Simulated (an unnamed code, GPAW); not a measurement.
# CdF2 (model structure): what the settings do to the optical spectrum, part 2 of 2

How far do the settings move the optical read-outs of CdF2 (model structure)? The cell was made here by substitution or stacking, whether or not such a phase is known. The cell is first relaxed with the unnamed code.

GPAW 26.7.0; DFT, PBE, plane-wave PAW (GPAW data sets), scalar-relativistic, RPA, optical limit.

So far. Step 6 (Broadening, 0.02 eV): The static polarisability hardly moves (0.3734 to 0.3737 Å). Step 7 (Scissors of 2 eV): The static polarisability goes from 0.373 to 0.300 Å and the strongest peak goes from 13.8 to 15.8 eV.

## 8. Tetrahedron sum

Tetrahedron integration interpolates energies linearly between mesh points.

df.py

```python
from gpaw.response.df import DielectricFunction

df = DielectricFunction('full.gpw', frequencies={'type': 'nonlinear', 'domega0': 0.03, 'omega2': 8},
                        ecut=50,
                        eta=0.2,
                        nbands=56,
                        truncation='2D',
                        integrationmode='tetrahedron integration',
                        txt='df.txt')
for direction in ['x']:
    df.get_polarizability(xc='RPA', direction=direction, filename=f'df_{direction}.csv')
```

Launch:

```
> OMP_NUM_THREADS=1 python df.py
```

Numbers of over 12 decimals in the logs are rounded to 6 here.

Log:

```text
Using integrator: TetrahedronIntegrator
NonLinearFrequencyDescriptor(from 0.000 to 44.519 eV, 450 points)
Nonperiodic BCs:  [False False  True]
Using integrator: TetrahedronIntegrator
NonLinearFrequencyDescriptor(from 0.000 to 44.519 eV, 450 points)
Nonperiodic BCs:  [False False  True]

Calculating chi0 body with:
    Ground state adapter containing:
    Number of spins: 1
    Number of kpoints: 256
    Number of irreducible kpoints: 45
    Number of completely occupied states: 13
    Number of partially occupied states: 13

    Linear response parametrization:
[...]
45 groups of equivalent kpoints. 82.421875% reduction.

Calculating chi0 optical extensions with:
    Ground state adapter containing:
    Number of spins: 1
    Number of kpoints: 256
    Number of irreducible kpoints: 45
    Number of completely occupied states: 13
    Number of partially occupied states: 13

    Linear response parametrization:
    Number of frequency points: 450
    Planewave cutoff: 50.0
    Number of bands: 56
    Number of planewaves: 201
    Broadening (eta): 0.2
Integrating chi0 head and wings.

Symmetries of q_c:
    Direct symmetries (Uq -> q): 8
    Indirect symmetries (TUq -> q): 8
In total 16 allowed symmetries.

45 groups of equivalent kpoints. 82.421875% reduction.
```

This step gave:

```
static polarisability along x : 0.3725 Å
strongest absorbance peak     : 13.76 eV
peak absorbance               : 3.190 %
```

The tetrahedron sum gives smoother curves; where it departs from the point sum, at least one of the two isn't converged on this mesh.

The absorbance of the free sheet has structure finer than the step of the table below, so its rows give means over 1 eV, whole bins alone (the curve runs from 0 to 19.9 eV). Peaks (eV: height): base run 6.7: 1.68, 13.9: 3.16; tetrahedron sum 6.8: 1.69, 10.8: 2.58, 13.8: 3.19.

The runs together. Absorbance of the free sheet against photon energy; means over each step:

| photon energy (eV) | base run (%) | tetrahedron sum (%) |
| --- | --- | --- |
| 1 | 0.00236 | 0.00233 |
| 2 | 0.0116 | 0.0115 |
| 3 | 0.0521 | 0.0503 |
| 4 | 0.639 | 0.617 |
| 5 | 1.18 | 1.19 |
| 6 | 1.36 | 1.38 |
| 7 | 1.56 | 1.56 |
| 8 | 1.30 | 1.29 |
| 9 | 1.67 | 1.66 |
| 10 | 2.39 | 2.39 |
| 11 | 2.43 | 2.43 |
| 12 | 2.37 | 2.36 |
| 13 | 2.57 | 2.57 |
| 14 | 2.93 | 2.92 |
| 15 | 2.35 | 2.35 |
| 16 | 2.32 | 2.34 |
| 17 | 2.21 | 2.20 |
| 18 | 2.33 | 2.34 |
| 19 | 2.18 | 2.17 |

The static polarisability stays at 0.373 Å and the strongest peak stays at 13.8 eV.

## 9. Fewer bands

Transitions reach only as high as the empty bands summed, and the bands left out also lower the static response.

Changes to df.py since step 8:

```diff
@@ -5,5 +5,4 @@
                         eta=0.2,
-                        nbands=56,
+                        nbands=27,
                         truncation='2D',
-                        integrationmode='tetrahedron integration',
                         txt='df.txt')
```

Launch:

```
> OMP_NUM_THREADS=1 python df.py
```

Log:

```text
Using integrator: PointIntegrator
NonLinearFrequencyDescriptor(from 0.000 to 36.748 eV, 423 points)
Nonperiodic BCs:  [False False  True]
Using integrator: PointIntegrator
NonLinearFrequencyDescriptor(from 0.000 to 36.748 eV, 423 points)
Nonperiodic BCs:  [False False  True]

Calculating chi0 body with:
    Ground state adapter containing:
    Number of spins: 1
    Number of kpoints: 256
    Number of irreducible kpoints: 45
    Number of completely occupied states: 13
    Number of partially occupied states: 13

    Linear response parametrization:
    q_c: [0.0, 0.0, 0.0]
[...]
Calculating chi0 optical extensions with:
    Ground state adapter containing:
    Number of spins: 1
    Number of kpoints: 256
    Number of irreducible kpoints: 45
    Number of completely occupied states: 13
    Number of partially occupied states: 13

    Linear response parametrization:
    Number of frequency points: 423
    Planewave cutoff: 50.0
    Number of bands: 27
    Number of planewaves: 201
    Broadening (eta): 0.2
Integrating chi0 head and wings.

Symmetries of q_c:
    Direct symmetries (Uq -> q): 8
    Indirect symmetries (TUq -> q): 8
In total 16 allowed symmetries.

45 groups of equivalent kpoints. 82.421875% reduction.

Integral kind: spectral function wings
```

Numbers from this step:

```
static polarisability along x : 0.3294 Å
```

The runs together. The absorbance of the free sheet by photon energy; read off at these points:

| photon energy (eV) | base run (%) | fewer bands (%) |
| --- | --- | --- |
| 0.00 | 0 | 0 |
| 0.50 | 5.0e-4 | 4.9e-4 |
| 1.00 | 0.00211 | 0.00208 |
| 1.50 | 0.00523 | 0.00516 |
| 2.00 | 0.0108 | 0.0107 |
| 2.50 | 0.0214 | 0.0212 |
| 3.00 | 0.0446 | 0.0442 |
| 3.50 | 0.118 | 0.117 |
| 4.00 | 0.643 | 0.641 |
| 4.50 | 1.12 | 1.11 |
| 5.00 | 1.17 | 1.17 |
| 5.50 | 1.28 | 1.26 |
| 6.00 | 1.35 | 1.34 |
| 6.50 | 1.51 | - |
| 6.71 | 1.68 | - |
| 7.00 | 1.56 | - |
| 7.50 | 1.39 | - |
| 8.00 | 1.20 | - |
| 8.50 | 1.45 | - |
| 9.00 | 1.60 | - |
| 9.50 | 2.07 | - |
| 10.00 | 2.48 | - |
| 10.50 | 2.49 | - |
| 10.88 | 2.54 | - |
| 11.00 | 2.50 | - |
| 11.50 | 2.24 | - |
| 12.00 | 2.38 | - |
| 12.50 | 2.44 | - |
| 13.00 | 2.44 | - |
| 13.50 | 3.02 | - |
| 13.86 | 3.16 | - |
| 14.00 | 3.06 | - |
| 14.50 | 2.47 | - |
| 15.00 | 2.31 | - |
| 15.50 | 2.44 | - |
| 16.00 | 2.28 | - |
| 16.50 | 2.31 | - |
| 17.00 | 2.19 | - |
| 17.50 | 2.22 | - |
| 18.00 | 2.34 | - |
| 18.50 | 2.36 | - |
| 19.00 | 2.15 | - |
| 19.50 | 2.06 | - |

The static polarisability goes from 0.373 to 0.329 Å.

## 10. Coarser mesh, 8×8×1

A change of the response mesh tests the sum over the zone.

This step: DFT, PBE, plane-wave PAW (GPAW data sets), scalar-relativistic, bands at fixed density (GPAW 26.7.0).

nscf.py

```python
from ase.dft.bandgap import bandgap
from gpaw import GPAW, FermiDirac

calc = GPAW('gs.gpw').fixed_density(kpts={'size': (8, 8, 1), 'gamma': True}, nbands=62, convergence={'bands': 56},
                                    occupations=FermiDirac(0.001), txt='nscf.txt')
print('gap (eV)', bandgap(calc, output=None)[0])
print('direct gap (eV)', bandgap(calc, direct=True, output=None)[0])
print('top band over the Fermi level (eV)', min(calc.get_eigenvalues(kpt=k)[55] for k in range(len(calc.get_ibz_k_points()))) - calc.get_fermi_level())
calc.write('full.gpw', mode='all')
```

Launch:

```
> OMP_NUM_THREADS=1 python nscf.py
```

Log:

```text
Diagonalizing LCAO Hamiltonian
Converting LCAO to pw mode
convergence criteria:
- Maximum integral of absolute [eigenst]ate change: 4e-08 eV^2 / valence electron
maximum number of iterations: 150

SCF iterations
|iter     |      energy | eigst |  dens |
|iter:   1||             | +3.51 |       |
|iter:   2||             | +2.11 |       |
|iter:   3||             | +1.05 |       |
[...]
|iter:  13||             | -6.92 |       |
|iter:  14||             | -7.35 |       |
|iter:  15||             | -7.69c|       |
SCF steps: 15
  __  _  _
 | _ |_)|_||  |
 |__||  | ||/\| - 26.7.0

Versions:
  Python: 3.12.14
  ASE:    3.29.0
  Numpy:  2.5.5
  Scipy:  1.18.1
  Libxc:  7.0.0

Input parameters:
  mode=PW(ecut=400.0),
  convergence={'bands': 56},
  gpts=array([18, 18, 90]),
  kpts=MonkhorstPack(size=(8, 8, 1), gamma=True),
  maxiter=150,
  nbands=62,
  occupations=Occupations(name='fermi-dirac', width=0.001, fixmagmom=False),
  parallel={},
  xc=XC(name='PBE')

--- standard output ---
gap (eV) 3.778877
direct gap (eV) 3.902758
top band over the Fermi level (eV) 21.441456
```

Numbers from this step:

| Quantity | Value |
| --- | --- |
| gap on the k-mesh | 3.779 eV |

## 11. Dielectric function on the coarser mesh, 8×8×1

The spectrum is a sum over the zone, so the mesh is the first thing to converge.

This step: DFT, PBE, plane-wave PAW (GPAW data sets), scalar-relativistic, RPA, optical limit (GPAW 26.7.0).

Changes to df.py since step 9:

```diff
@@ -5,3 +5,3 @@
                         eta=0.2,
-                        nbands=27,
+                        nbands=56,
                         truncation='2D',
```

Launch:

```
> OMP_NUM_THREADS=1 python df.py
```

Log:

```text
Using integrator: PointIntegrator
NonLinearFrequencyDescriptor(from 0.000 to 44.519 eV, 450 points)
Nonperiodic BCs:  [False False  True]
Using integrator: PointIntegrator
NonLinearFrequencyDescriptor(from 0.000 to 44.519 eV, 450 points)
Nonperiodic BCs:  [False False  True]

Calculating chi0 body with:
    Ground state adapter containing:
    Number of spins: 1
    Number of kpoints: 64
    Number of irreducible kpoints: 15
    Number of completely occupied states: 13
    Number of partially occupied states: 13

    Linear response parametrization:
    q_c: [0.0, 0.0, 0.0]
[...]
Calculating chi0 optical extensions with:
    Ground state adapter containing:
    Number of spins: 1
    Number of kpoints: 64
    Number of irreducible kpoints: 15
    Number of completely occupied states: 13
    Number of partially occupied states: 13

    Linear response parametrization:
    Number of frequency points: 450
    Planewave cutoff: 50.0
    Number of bands: 56
    Number of planewaves: 201
    Broadening (eta): 0.2
Integrating chi0 head and wings.

Symmetries of q_c:
    Direct symmetries (Uq -> q): 8
    Indirect symmetries (TUq -> q): 8
In total 16 allowed symmetries.

15 groups of equivalent kpoints. 76.5625% reduction.

Integral kind: spectral function wings
```

Numbers from this step:

```
static polarisability along x : 0.3734 Å
```

The sum runs over mesh points 0.20 Å⁻¹ apart with no interpolation, so peaks are partly noise of the mesh and static values carry its error.

The absorbance of the free sheet has structure finer than the step of the table below, so its rows give means over 1 eV, whole bins alone (the curve runs from 0 to 19.9 eV). Peaks (eV: height): base run 6.7: 1.68, 13.9: 3.16; dielectric function on the coarser mesh, 8×8×1 6.8: 1.78, 10.4: 2.64, 14.0: 3.20, 15.3: 2.63, 18.5: 2.46.

The runs together. The absorbance of the free sheet by photon energy; means over each step:

| photon energy (eV) | base run (%) | dielectric function on the coarser mesh, 8×8×1 (%) |
| --- | --- | --- |
| 1 | 0.00236 | 0.00236 |
| 2 | 0.0116 | 0.0116 |
| 3 | 0.0521 | 0.0522 |
| 4 | 0.639 | 0.640 |
| 5 | 1.18 | 1.18 |
| 6 | 1.36 | 1.35 |
| 7 | 1.56 | 1.55 |
| 8 | 1.30 | 1.30 |
| 9 | 1.67 | 1.66 |
| 10 | 2.39 | 2.42 |
| 11 | 2.43 | 2.38 |
| 12 | 2.37 | 2.38 |
| 13 | 2.57 | 2.64 |
| 14 | 2.93 | 2.91 |
| 15 | 2.35 | 2.33 |
| 16 | 2.32 | 2.30 |
| 17 | 2.21 | 2.19 |
| 18 | 2.33 | 2.38 |
| 19 | 2.18 | 2.15 |

The static polarisability stays at 0.373 Å.

## 12. Runs side by side

Results by setting:

| no. | run | static polarisability along x (Å) |
| --- | --- | --- |
| 1 | dielectric function, RPA | 0.3734 |
| 2 | broadening, 0.02 eV (k not converged) | 0.3737 |
| 3 | scissors of 2 eV | 0.3001 |
| 4 | tetrahedron sum | 0.3725 |
| 5 | fewer bands | 0.3294 |
| 6 | dielectric function on the coarser mesh, 8×8×1 (k not converged) | 0.3734 |

## 13. Summary of results

| Item | Value |
| --- | --- |
| static polarisability along x | 0.373 Å |
| strongest absorbance peak | 13.8 eV |
| peak absorbance | 3.16 % |

What this shows: The static polarisability moves most in “scissors of 2 eV” (-20 %) and “fewer bands” (-12 %). It changes by under 1 % in “tetrahedron sum”, “broadening, 0.02 eV” and “dielectric function on the coarser mesh, 8×8×1”. In the base run the highest peak of the absorbance is 3.2 % of normally incident light, at 13.83 eV (E ∥ x, up to 20 eV). Across the runs of step 12 the static polarisability along x runs from 0.300 Å (scissors of 2 eV) to 0.374 Å (broadening, 0.02 eV (k not converged)). Excitons and phonon-assisted transitions are missing; PBE gaps are as a rule too small, which pulls the onset down and the polarisability up. The sum runs over mesh points, so small or evenly spaced maxima can still be ripples of the mesh. GPAW gives the polarisability directly, with the Coulomb interaction cut off across the sheet. In this version of GPAW the matrix elements of the optical limit are incomplete, which can lower ε − 1 by up to a tenth where first-row anions or d states rule, and shift it by more in d metals.

[Machine, clock and banner lines and Python warnings are left out of the logs.]

[Logs are printed without paths, hosts, clocks, repeated set-up lines and the standing remarks that a program may print on its own settings, such as how far it seeks lower states.]

[Hosts, paths, dates, database ids (printed as entryN), source tags and the programs' standing remarks are cut or masked in the printed files.]
